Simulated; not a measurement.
# Polarisability and absorbance of two-dimensional PbO (model structure), part 2 of 2

Wanted: the polarisability per area and the absorbance of a PbO (model structure) sheet. The structure is a model built here, which may or may not match a known phase.

DFT, PBE, plane-wave PAW, default files, scalar-relativistic, independent-particle optical response without local fields.

So far: The structure; Relaxation.

## Step 3: Ground state and bands

The self-consistent density comes first; it also tells whether there is a gap, which decides the occupations and the need for a Drude term.

This step: DFT, PBE, plane-wave PAW, default files, scalar-relativistic, ground state.

The cell differs from the one that the last finished run ended in (c 28.598 → 17.390 Å).

File input.yaml:

```yaml
crystal:
  lattice:
    - [4.049035144, 0.0006599935, 0.0]
    - [-0.0006475958, 4.049035146, 0.0]
    - [0.0, 0.0, 17.39]
  atoms:
    - { symbol: Pb, position: [-0.0007487753, 0.0007487753, 0.4312860252] }
    - { symbol: Pb, position: [0.4992512247, 0.5007487753, 0.5687139748] }
    - { symbol: O, position: [0.4992397753, 0.0007602247, 0.5] }
    - { symbol: O, position: [0.9992397753, 0.5007602247, 0.5] }
kpoints:
  mp_grid: { grid: [7, 7, 1] }
  band_path:
    path: [[0.5, 0.5, 0.0], [0.0, 0.0, 0.0], [0.0, 0.5, 0.0], [0.5, 0.5, 0.0]]
    npoints: 20
scf:
  occupations: { method: fermi_dirac, width: 0.05 }
  n_extra_bands: 8
hamiltonian:
  xc: pbe
  pseudopotentials: { kind: paw }
output:
  forces: true
  stress: true
  populations: true
  write_bands: true
  write_density: true
  write_potential: true
  elf: true
  volumetric_format: npy
```

Started as:

```console
$ dft run input.yaml --threads 4 --pin off --max-ram 8192MiB --backend cpu --events-out ev --progress --plain --runs-dir out
```

Numbers of over 12 decimals in the logs are rounded to 6 here.

The program printed:

```text
Warning: the atoms were moved onto the symmetric positions of the space group found under crystal.symmetry.tolerance 1.0e-5 (fractional; no operation is sought that the atoms, as they stand in a round, miss by more than twice it, and no atom is moved by as much as it), and the run uses the moved positions. Before a round's move an operation carried an atom to 6.56e-5 Å from where it should land, the largest such dist [...]
[...]
Crystal: 4 atoms, lattice volume = 285.104 Å³
Basis set: ecut = 420 eV, 5587 PW (Γ), exchange–correlation on 60×60×240 points (8 copies of the dense FFT grid, shifted against one another)
Bands: 28, of which v1, the nominal top of the filled ones, is band 20 counted from 1 (19 counted from 0)
Symmetry: 16 space group operations
[...]
k-points: 10 of 49
[...]
SCF iter   1: F=—  HF=-24947.086130 eV  |F-HF|=—  |Δ(HF+E_count)|=         —  Δρ=1.15e-3  dr2=6.95e-3  ethr=1.77e-3  ⟨swp⟩=7.9  Hψ=1553  notcnv=0
[...]
SCF iter   7: F=-24947.090584 eV  HF=-24947.090584 eV  |F-HF|=5.79e-9  |Δ(HF+E_count)|=   3.39e-7  Δρ=1.52e-6  dr2=9.12e-9  ethr=2.50e-10  ⟨swp⟩=17.5  Hψ=2432  notcnv=0
SCF 1 converged in 7 iterations: F = -24947.090584 eV  dr2 = 9.12e-9
[...]
NSCF: frozen V_eff on 61 k-points
WARN: The output density's exchange-correlation potential varies sharply where the density is thin. Do not read a vacuum level from v_tot or v_xc, or from such a field of the output density. On a cell that repeats whose density bears no net charge and no dipole along the vacuum's axis use v_es (v_loc + v_h of the components); under efield.dipole_correction with no amplitude use v_es + v_field, which holds any externa [...]
SCF converged after 7 iterations
Free energy (F): -24947.090584 eV
[...]
Internal energy: -24947.090584 eV  (E = F + TS)
E sigma→0 (E₀):  -24947.090584 eV
Fermi energy:    0.273126 eV
[...]
--- Forces (eV/Å), atoms counted from 1 ---
  atom   1  Pb    -0.00000000    -0.00000000     0.00021115
  atom   2  Pb    -0.00000000    -0.00000000    -0.00021115
  atom   3  O      0.00000000     0.00000000     0.00000000
  atom   4  O      0.00000000     0.00000000     0.00000000
  max |Σ_I F_I| component: 5.55e-17 eV/Å
--- Stress (GPa, compression-positive) ---
        0.005764       0.000000       0.000000
        0.000000       0.005764       0.000000
        0.000000       0.000000      -0.000827
  P = ⅓ Tr σ = 0.0036 GPa (0.036 kbar)
--- Band table (eV; the first three rows and the last of 10) ---
  k-point 0: bands = [... 16 lower, -2.0910, -2.0555, -2.0555, -1.0068, 1.4949, 1.5041, 3.4555, 3.8082, ... 4 higher]
  k-point 1: bands = [... 16 lower, -2.3998, -2.1859, -2.0048, -1.0242, 1.8482, 1.9016, 3.5711, 3.8340, ... 4 higher]
  k-point 2: bands = [... 16 lower, -2.7354, -2.5434, -2.1243, -1.1332, 2.5444, 2.6102, 2.9143, 3.9230, ... 4 higher]
  k-point 9: bands = [... 16 lower, -2.3234, -2.0948, -1.6710, -1.4633, 2.1152, 2.3741, 4.0198, 4.2108, ... 4 higher]
--- Löwdin populations: 4 sites ---
  site symbol       q [e]
     0     Pb     13.1736
     1     Pb     13.1736
     2      O      6.7547
     3      O      6.7547
  spilling = 0.003586 (of n_electrons = 40.000000)
```

The job ended after 2.2 s (4 threads of Intel Xeon 6975P-C (Granite Rapids), shared host; peak memory 0.82 GiB; 7.8 s of CPU time).

Numbers from this step:

```
free energy                  : -24947.0906 eV
Fermi energy                 : 0.2731 eV
gap by band count            : 2.502 eV
electrons                    : 40
symmetry operations          : 16
gap on the k-mesh            : 2.502 eV
gap on the path              : 2.502 eV
least direct gap on the path : 2.502 eV
```

There is a gap, 2.50 eV on the path, so no carriers' term is needed.

Electronic bands along the path, in eV, zero at the Fermi level; v1 is the highest filled band, c1 the lowest empty one:

```tsv
point	v4	v3	v2	v1	c1	c2	c3	c4
M	-2.56	-2.56	-1.72	-1.72	1.89	1.89	3.90	3.90
halfway	-3.42	-2.82	-1.93	-1.54	2.15	2.75	3.02	3.66
Γ	-2.36	-2.33	-2.33	-1.28	1.22	1.23	3.18	3.54
halfway	-2.91	-2.71	-2.39	-1.36	2.11	2.22	2.71	3.84
X	-3.58	-3.58	-1.93	-1.93	2.09	2.09	3.56	3.56
halfway	-2.52	-2.52	-2.10	-2.10	2.11	2.11	3.94	3.94
M	-2.56	-2.56	-1.72	-1.72	1.89	1.89	3.90	3.90
```

Electrostatic potential energy in the ca plane at fractional y = 0.001, with atoms of Pb and O within 0.2 Å of it. With pseudopotentials it is smooth inside the atoms' cores, unlike the true potential.

Values in eV, 6 rows by 16 columns, each cell a mean:
```
  4   4   4   4   3   1 -29 -29   1   3   3   3   3   4   4   4
  4   4   4   4   3   2  -7  -8   1   3   3   3   3   4   4   4
  4   4   4   4   3   3   2 -14 -21   3   3   3   3   4   4   4
  4   4   4   4   3   3   2 -10 -15   3   3   3   4   4   4   4
  4   4   4   4   3   2 -14 -14   2   3   3   3   3   4   4   4
  4   4   4   4   3   1 -30 -30   0   3   3   3   3   4   4   4
```
Atoms in or near the plane, at fractional coordinates: Pb at (0.43, 0.00), O at (0.50, 0.50).

Valence density in the ca plane at fractional y = 0.001, with atoms of Pb and O within 0.2 Å of it. It is the smooth field of the valence electrons, not physical close to the nuclei.

Values in units of 1e0 e/Å³, 6 rows by 16 columns, each cell a mean:
```
0.0 0.0 0.0 0.0 0.0 0.1 2.7 2.6 0.1 0.0 0.0 0.0 0.0 0.0 0.0 0.0
0.0 0.0 0.0 0.0 0.0 0.0 0.4 0.6 0.4 0.0 0.0 0.0 0.0 0.0 0.0 0.0
0.0 0.0 0.0 0.0 0.0 0.0 0.1 2.0 2.9 0.1 0.0 0.0 0.0 0.0 0.0 0.0
0.0 0.0 0.0 0.0 0.0 0.0 0.1 1.4 2.1 0.1 0.0 0.0 0.0 0.0 0.0 0.0
0.0 0.0 0.0 0.0 0.0 0.1 0.7 0.8 0.2 0.0 0.0 0.0 0.0 0.0 0.0 0.0
0.0 0.0 0.0 0.0 0.0 0.1 3.7 3.5 0.1 0.0 0.0 0.0 0.0 0.0 0.0 0.0
```
Atoms in or near the plane, at fractional coordinates: Pb at (0.43, 0.00), O at (0.50, 0.50).

## Step 4: Spectrum

The spectrum is a sum over vertical transitions between filled and empty bands at the fixed density, so many empty bands are needed.

This step: DFT, PBE, plane-wave PAW, default files, scalar-relativistic, independent-particle optical response without local fields.

input.yaml, the sections that differ from step 3:

```yaml
kpoints:
  mp_grid: { grid: [7, 7, 1] }
scf:
  occupations: { method: fixed }
output:
  optics:
    e_range: [0, 15]
    de: 0.05
    sigma: 0.1
    nscf_kmesh: { grid: [12, 12, 1] }
    bands: { spectra_wanted_up_to: 15 }
# crystal, hamiltonian: as in step 3
```

The program printed:

```text
[...]
Crystal: 4 atoms, lattice volume = 285.104 Å³
Basis set: ecut = 420 eV, 5587 PW (Γ)
Bands: 24, of which v1, the nominal top of the filled ones, is band 20 counted from 1 (19 counted from 0)
Symmetry: 16 space group operations
[...]
k-points: 10 of 49
[...]
SCF iter   1: F=—  HF=-24947.086675 eV  |F-HF|=—  |Δ(HF+E_count)|=         —  Δρ=1.12e-3  dr2=6.29e-3  ethr=1.77e-3  ⟨swp⟩=5.0  Hψ=1073  notcnv=0  defer=18
[...]
SCF iter   9: F=-24947.090651 eV  HF=-24947.090651 eV  |F-HF|=1.09e-11  |Δ(HF+E_count)|=  1.82e-11  Δρ=5.15e-8  dr2=9.84e-12  ethr=1.00e-12  ⟨swp⟩=6.7  Hψ=1170  notcnv=0
SCF 1 converged in 9 iterations: F = -24947.090651 eV  dr2 = 9.84e-12
[...]
output.optics: what the bands over the 81 summed would add to eps1, eps2 and the energy-loss function is held between a lower and an upper bound (8 Lanczos steps). eps1, eps2 and their loss function (loss_summed_bands) are given on every row as the summed bands alone make them. Along an axis, on a row where the two bounds hold the loss function to about 1 % of the greater of itself and 0.5 % of |1/eps|, its cell (loss_completed) is given, with the completed eps1 and eps2 that it is formed of (a cell that is left empty reads nan in the table and null in the record). The two bounds hold it so along every axis on all 301 rows up to 15.000 eV. [rest of the remark cut]
SCF converged after 9 iterations
Free energy (F): -24947.090651 eV
[...]
Internal energy: -24947.090651 eV  (E = F + TS)
E sigma→0 (E₀):  -24947.090651 eV
Fermi energy:    -1.007063 eV
[...]
--- Band table (eV; the first three rows and the last of 10) ---
  k-point 0: bands = [... 16 lower, -2.0912, -2.0558, -2.0558, -1.0071, 1.4943, 1.5033, 3.4524, 3.8072]
  k-point 1: bands = [... 16 lower, -2.4000, -2.1861, -2.0050, -1.0244, 1.8475, 1.9007, 3.5694, 3.8323]
  k-point 2: bands = [... 16 lower, -2.7357, -2.5436, -2.1245, -1.1334, 2.5436, 2.6094, 2.9139, 3.9227]
  k-point 9: bands = [... 16 lower, -2.3236, -2.0950, -1.6712, -1.4635, 2.1150, 2.3739, 4.0193, 4.2104]
```

Run time: 14 s. Hardware: 4 threads; peak memory 1.5 GiB; 52 s of CPU time.

This step gave:

| Quantity | Value |
| --- | --- |
| static polarisability along x | 2.129 Å |
| onset (0.5 % absorbance, or the direct gap if higher) | 3.428 eV |
| strongest absorbance peak | 4.456 eV |
| peak absorbance | 14.96 % |
| least direct gap on the mesh | 2.501 eV |
| bands summed | 81 |
| spectra valid up to | 20.92 eV |
| program's estimate of the k-sum error in Im epsilon | 0.12 % |
| electrons in the f-sum | 21.58 |

The absorbance of the free sheet, E ∥ x or y has structure finer than the step of the table below, so its rows give means over 0.5 eV, whole bins alone (the curve runs from 0 to 15 eV). Peaks (eV: height): 4.15: 14.1, 4.45: 14.9, 5.05: 8.78, 5.60: 10.7, 6.30: 12.4, 7.10: 10.5, 8.35: 7.42.

The absorbance of the free sheet, E ∥ x or y by photon energy; means over each step:

```tsv
photon energy (eV)	absorbance of the free sheet, E ∥ x or y (%)
2.5	9.9e-5
3.0	0.0138
3.5	3.26
4.0	11.1
4.5	10.7
5.0	7.26
5.5	8.70
6.0	9.63
6.5	10.8
7.0	9.85
7.5	7.91
8.0	4.79
8.5	5.54
9.0	3.46
9.5	5.82
10.0	5.08
10.5	5.21
11.0	4.82
11.5	3.50
12.0	3.76
12.5	3.40
13.0	3.66
13.5	3.50
14.0	4.26
14.5	4.08
```

The Im polarisability per area, E ∥ x or y has structure finer than the step of the table below, so its rows give means over 0.5 eV, whole bins alone (the curve runs from 0 to 15 eV). Peaks (eV: height): 4.10: 6.29, 4.45: 6.25, 5.05: 3.00, 5.60: 3.36, 6.30: 3.56.

Im polarisability per area, E ∥ x or y against photon energy; means over each step:

```tsv
photon energy (eV)	Im polarisability per area, E ∥ x or y (Å)
2.5	5.7e-5
3.0	0.00695
3.5	1.51
4.0	4.94
4.5	4.28
5.0	2.46
5.5	2.73
6.0	2.80
6.5	2.94
7.0	2.46
7.5	1.81
8.0	0.989
8.5	1.09
9.0	0.627
9.5	1.02
10.0	0.843
10.5	0.822
11.0	0.726
11.5	0.497
12.0	0.511
12.5	0.442
13.0	0.459
13.5	0.422
14.0	0.500
14.5	0.461
```

Re polarisability per area, E ∥ x or y against photon energy:

```tsv
photon energy (eV)	Re polarisability per area, E ∥ x or y (Å)
0.0	2.13
0.5	2.15
1.0	2.21
1.5	2.32
2.0	2.51
2.5	2.84
3.0	3.50
3.5	6.37
4.0	4.71
4.5	-0.769
5.0	1.13
5.5	1.33
6.0	0.822
6.5	-0.742
7.0	-0.476
7.5	-1.35
8.0	-0.705
8.5	-1.02
9.0	-0.442
9.5	0.0201
10.0	-0.440
10.5	-0.287
11.0	-0.511
11.5	-0.465
12.0	-0.315
12.5	-0.268
13.0	-0.202
13.5	-0.166
14.0	-0.132
14.5	-0.202
15.0	-0.104
```

## Step 5: Static response with local fields

A static field by perturbation theory: the induced potential is included, and the Born charges come with it.

This step: DFT, PBE, plane-wave PAW, default files, scalar-relativistic, static field response by perturbation theory with local fields.

input.yaml, the sections that differ from step 4:

```yaml
crystal:
  lattice:
    - [4.049035144, 0.0006599935, 0.0]
    - [-0.0006475958, 4.049035146, 0.0]
    - [0.0, 0.0, 17.39]
  atoms:
    - { symbol: Pb, position: [-0.0007487753, 0.0007487753, 0.4312860252] }
    - { symbol: Pb, position: [0.4992512247, 0.5007487753, 0.5687139748] }
    - { symbol: O, position: [0.4992397753, 0.0007602247, 0.5] }
    - { symbol: O, position: [0.9992397753, 0.5007602247, 0.5] }
  periodic: [true, true, false]
dielectric: {}
# kpoints, scf, hamiltonian: as in step 4
# output: removed
```

The program printed:

```text
[...]
Warning: crystal.symmetry: narrowed to the stabiliser of the run's FFT grids — unitary ops 16 → 2. A dielectric: run reduces its k-points by its symmetry operations and, unless it solves one direction alone, fills in the field directions that it does not solve by them, which is exact only for operations that map its FFT grids onto themselves: under any other, a row that it fills in would bear another direction's share of the grids' error, or an atom's Born charges a like atom's. Excluded: 14 operations. The run can therefore solve more perturbations, solve them on more k-points, or both, and cost more. [rest of the remark cut]
[...]
Crystal: 4 atoms, lattice volume = 468.556 Å³
Basis set: ecut = 420 eV, 9199 PW (Γ), exchange–correlation on 60×60×384 points (8 copies of the dense FFT grid, shifted against one another)
Bands: 24, of which v1, the nominal top of the filled ones, is band 20 counted from 1 (19 counted from 0)
Symmetry: 16 space group operations
k-points: 25 of 49 (irreducible under 1 space group operation, time reversal used)
[...]
SCF iter   1: F=—  HF=-24947.086253 eV  |F-HF|=—  |Δ(HF+E_count)|=         —  Δρ=8.62e-4  dr2=6.52e-3  ethr=1.77e-3  ⟨swp⟩=6.0  Hψ=2913  notcnv=0  defer=49
[...]
SCF iter  10: F=-24947.090645 eV  HF=-24947.090645 eV  |F-HF|=3.64e-11  |Δ(HF+E_count)|=  2.36e-10  Δρ=3.33e-8  dr2=4.30e-12  ethr=1.00e-12  ⟨swp⟩=11.8  Hψ=3298  notcnv=0
SCF 1 converged in 10 iterations: F = -24947.090645 eV  dr2 = 4.30e-12
[...]
DFPT response loops at Γ: preconditioner auto → none (the input reference at scf.mixing.eps_inf says where Resta's filter doesn't serve); β = 0.50; Broyden in place of MSR1
── the response to a field inside a basis, on 8×8×1 k-points: an SCF that follows is theirs, and a resumed run solves both again ──
Bands: 21, of which v1, the nominal top of the filled ones, is band 20 counted from 1 (19 counted from 0)
k-points: 20 of 64 (irreducible under 2 space group operations, time reversal used)
[...]
Eigensolver: Dense (20 Hₖ)
SCF iter   1: F=—  HF=-24947.079554 eV  |F-HF|=—  |Δ(HF+E_count)|=         —  Δρ=9.28e-5  dr2=1.15e-5  ethr=1.00e-1
[...]
SCF iter   4: F=-24947.079554 eV  HF=-24947.079554 eV  |F-HF|=1.71e-8  |Δ(HF+E_count)|=   2.86e-7  Δρ=3.20e-6  dr2=2.53e-8  ethr=7.55e-9
SCF 1 converged in 4 iterations: F = -24947.079554 eV  dr2 = 2.53e-8
[...]
SCF converged after 10 iterations
Free energy (F): -24947.090645 eV
[...]
Internal energy: -24947.090645 eV  (E = F + TS)
E sigma→0 (E₀):  -24947.090645 eV
Fermi energy:    -4.518431 eV
[...]
--- Band table (eV; the first three rows and the last of 25) ---
  k-point 0: bands = [... 16 lower, -5.6025, -5.5671, -5.5671, -4.5184, -2.0179, -2.0058, 0.0198, 0.0788]
  k-point 1: bands = [... 16 lower, -5.9114, -5.6975, -5.5164, -4.5358, -1.6651 (-1.6651°), -1.6074 (-1.6074°), 0.1149, 0.2268]
  k-point 2: bands = [... 16 lower, -6.2471, -6.0549, -5.6359, -4.6447, -0.9697 (-0.9697°), -0.8987 (-0.8987°), -0.5954, 0.4093]
  k-point 24: bands = [... 16 lower, -6.5262, -6.0482, -5.4095, -5.0195, -1.1999, -0.9290, 0.3346, 0.4158]
  ° read free of the cell's end (the report's vacuum.weakly_bound_levels)
--- Dielectric response (ions clamped): 3 representative field directions + reference, inside a basis on a mesh of 64 k-points (Σ response iterations 18) ---
  ε∞ (high-frequency dielectric tensor):
        1.832663    -0.000000     0.000000
       -0.000000     1.832663     0.000000
        0.000000     0.000000     1.169411
  α∞ (the layer's polarisability for a field applied outside it; Å, Gaussian; ε∞ is over the cell's 28.580 Å):
        1.893728    -0.000000     0.000000
       -0.000000     1.893728     0.000000
        0.000000     0.000000     0.385292
  Born effective charges Z* (e; rows j = field, columns β = displacement):
    site 0:
         2.97456   -0.00000    0.00000
        -0.00000    2.97456    0.00000
         0.00000    0.00000    0.34526
    site 1:
         2.97456   -0.00000   -0.00000
        -0.00000    2.97456   -0.00000
        -0.00000   -0.00000    0.34526
    site 2:
        -2.97456    0.00000   -0.00000
         0.00000   -2.97456   -0.00000
        -0.00000   -0.00000   -0.34526
    site 3:
        -2.97456    0.00000   -0.00000
         0.00000   -2.97456    0.00000
         0.00000    0.00000   -0.34526
  Z* charge neutrality: 1.013e-3 e pre-enforcement
  solved inside a basis spanned on kpoints, on 8×8×1 k-points, its susceptibility summed on 12×12×2: ε∞ is read to err by 6.3e-3, Z* by 1.9e-2 e (field_mesh: kpoints solves on kpoints); Z* is corrected for what the basis lacks
```

It took 29 s on 4 threads; peak memory 1.9 GiB; 1.8 min of CPU time.

Read-outs, printed or worked out from the files:

| Property | Result |
| --- | --- |
| static polarisability along x | 1.894 Å |

Polarisability per area with local fields (Å):

```
1.89 0.00 0.00
0.00 1.89 0.00
0.00 0.00 0.39
```

Diagonal elements. Born, by row:

```tsv
atom	Z*xx (e)	Z*yy (e)	Z*zz (e)
Pb1	2.975	2.975	0.345
Pb2	2.975	2.975	0.345
O3	-2.975	-2.975	-0.345
O4	-2.975	-2.975	-0.345
```

The principal values of the polarisability per area with local fields are 0.39, 1.89 and 1.89 Å.

## Step 6: Results

| Item | Value |
| --- | --- |
| gap on the path | 2.50 eV |
| least direct gap on the path | 2.50 eV |
| static polarisability along x | 2.13 Å |
| onset (0.5 % absorbance, or the direct gap if higher) | 3.43 eV |
| strongest absorbance peak | 4.46 eV |
| peak absorbance | 15.0 % |
| static polarisability along x (static response with local fields) | 1.89 Å |

At this level (PBE, independent particles) the PbO sheet has a static in-plane polarisability of 2.13 Å (1.89 Å with local fields) and absorbs 0.0 % of green light at normal incidence. The gap on the path is direct, 2.50 eV. The absorbance passes 0.5 % only at 3.43 eV, 0.93 eV above the least direct gap: the lowest transitions are weak or forbidden for this polarisation, or few states take part. In the base run the highest peak of the absorbance is 15.0 % of normally incident light, at 4.46 eV (E ∥ x, up to 15 eV). With local fields and the functional's kernel the static response is 1.89 against 2.13 for independent particles (-11 %). In the base spectrum excitons and phonon-assisted transitions are missing, and so are local fields; PBE gaps are as a rule too small, which pulls the onset down and the polarisability up, while the missing spin-orbit coupling works the other way with such heavy atoms. In the base run ε includes the program's bounded estimate of what the bands above those summed add. Spin-orbit coupling is left out although heavy atoms are present. In the base run the cell is 17.4 Å high, and the in-plane polarisability is (ε − 1) times that height over 4π; a run in another cell uses its own height.

[Logs are printed without paths, hosts, clocks, repeated set-up lines and the standing remarks that a program may print on its own settings, such as how far it seeks lower states.]

[Hosts, paths, dates, database ids (printed as entryN), source tags and the programs' standing remarks are cut or masked in the printed files.]
